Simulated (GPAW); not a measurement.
NaF (Villiaumite), treated twice.

The database entry behind the starting cell differs from later determinations by our own check (0.1 to 0.3 % short, probably kX units), so it need not match the best structure at ambient conditions.

It takes space group Fm-3m (No. 225, cubic). Conventional cell: a = 4.620 Å, b = 4.620 Å, c = 4.620 Å, α = 90.00°, β = 90.00°, γ = 90.00°. Nearest to Na lie 6 F at 2.31 Å. Nearest to F lie 6 Na at 2.31 Å. Farther neighbours and most contacts between anions are not listed.

```xyz
2
Lattice="0.0000 2.3100 2.3100 2.3100 0.0000 2.3100 2.3100 2.3100 0.0000" Properties=species:S:1:pos:R:3 pbc="T T T"
Na    0.0000    0.0000    0.0000
F     2.3100    2.3100    2.3100
```

The cell and positions come from the Crystallography Open Database and are kept as given unless a step says otherwise.

The first (GPAW, G0W0 on PBE, PAW, 6×6×6 mesh, 129 bands, screening to 175 eV, Godby-Needs plasmon pole) moved the gap on the mesh from 6.38 eV to 10.54 eV.

What gap does the second give (GPAW, G0W0 with rALDA vertex on PBE, PAW, 6×6×6 mesh, 60 bands, screening to 105 eV, Godby-Needs plasmon pole)?

10.55 eV, that is +0.01 eV from the first. 

These stock PAW sets were not made for GW.

In the G0W0 with rALDA vertex run levels were corrected at 1 k point alone, so a gap called «on the mesh» is the least over those, and an edge elsewhere would be missed.

Wall times in the study that this comes from, which may hold more runs than are used here (GPAW, PBE, NaF, 2 atoms, k-mesh 6×6×6, cutoff 600 eV), all on 4 MPI ranks of Arm Neoverse V1, shared host:

| run | bands | screening cutoff | frequencies | wall time |
| --- | --- | --- | --- | --- |
| states at fixed density | 139 | – | – | 6.9 s |
| GW | 129 | 175 eV | plasmon pole | 2.6 min |
| GW | 60 | 105 eV | plasmon pole | 41 s |

Each time is that of one step. Some steps read the files of earlier runs, which need not all be listed here.

[Paths, hosts, dates, memory and timing lines, banners, echoed tables and standing remarks are left out of the program output.]

[Logs are printed without paths, hosts, clocks, repeated set-up lines and the standing remarks that a program may print on its own settings, such as how far it seeks lower states.]

[Runs of the session that timed out or met a known fault of the program may be left out.]

[Hosts, paths, dates, database ids (printed as entryN), source tags and the programs' standing remarks are cut or masked in the printed files.]
